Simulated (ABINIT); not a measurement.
Planning a run of ABINIT 10.8.3 on ZrSe2 (P-3m1). The input:

```
acell 3*1.0 Angstrom
rprim 
  3.765999999623 0.000000000087 0.000000000000
  -1.882999999887 3.261451670282 0.000000000000
  0.000000000000 0.000000000000 6.150000000000
ntypat 2
znucl 40 34
natom 3
typat 1 2 2
xred 
  -0.000000000000 -0.000000000000 0.000000000000
  0.666666666667 0.333333333333 0.741954167904
  0.333333333333 0.666666666667 0.258045832096
pp_dirpath "pseudos"
pseudos "Zr.upf, Se.upf"
ecut 39
ngkpt 3 3 2
nshiftk 1
shiftk 0 0 0
kptopt 1
chksymbreak 0
istwfk *1
occopt 1
irdwfk 1
optdriver 3
nband 247
ecuteps 7
inclvkb 2
awtr 1
symchi 1
ppmfrq 30 eV
indata_prefix "in"
outdata_prefix "out"
tmpdata_prefix "tmp"
```

```sh
OMP_NUM_THREADS=1 mpirun -n 8 abinit run.abi > log
```

Question: How long will it take on 8 MPI ranks of Arm Neoverse V2, shared host, and how much memory?

It took 37 s; on shared hardware allow 19 s to 75 s. Peak host memory was 2.1 GiB.

[Paths, hosts, dates, memory and timing lines, banners, echoed tables and standing remarks are left out of the program output.]

[Logs are printed without paths, hosts, clocks, repeated set-up lines and the standing remarks that a program may print on its own settings, such as how far it seeks lower states.]

[Runs of the session that timed out or met a known fault of the program may be left out.]

[Hosts, paths, dates, database ids (printed as entryN), source tags and the programs' standing remarks are cut or masked in the printed files.]

[G0W0 gaps are taken among the corrected bands and points alone; a level outside them can change the order at an edge.]

[Where the unnamed code stands beside ABINIT at settings called matched, ABINIT's density can come from a denser mesh and the files from another edition; pairs whose starting gaps differed by over 0.03 eV were left out, so agreement reads better than it is.]
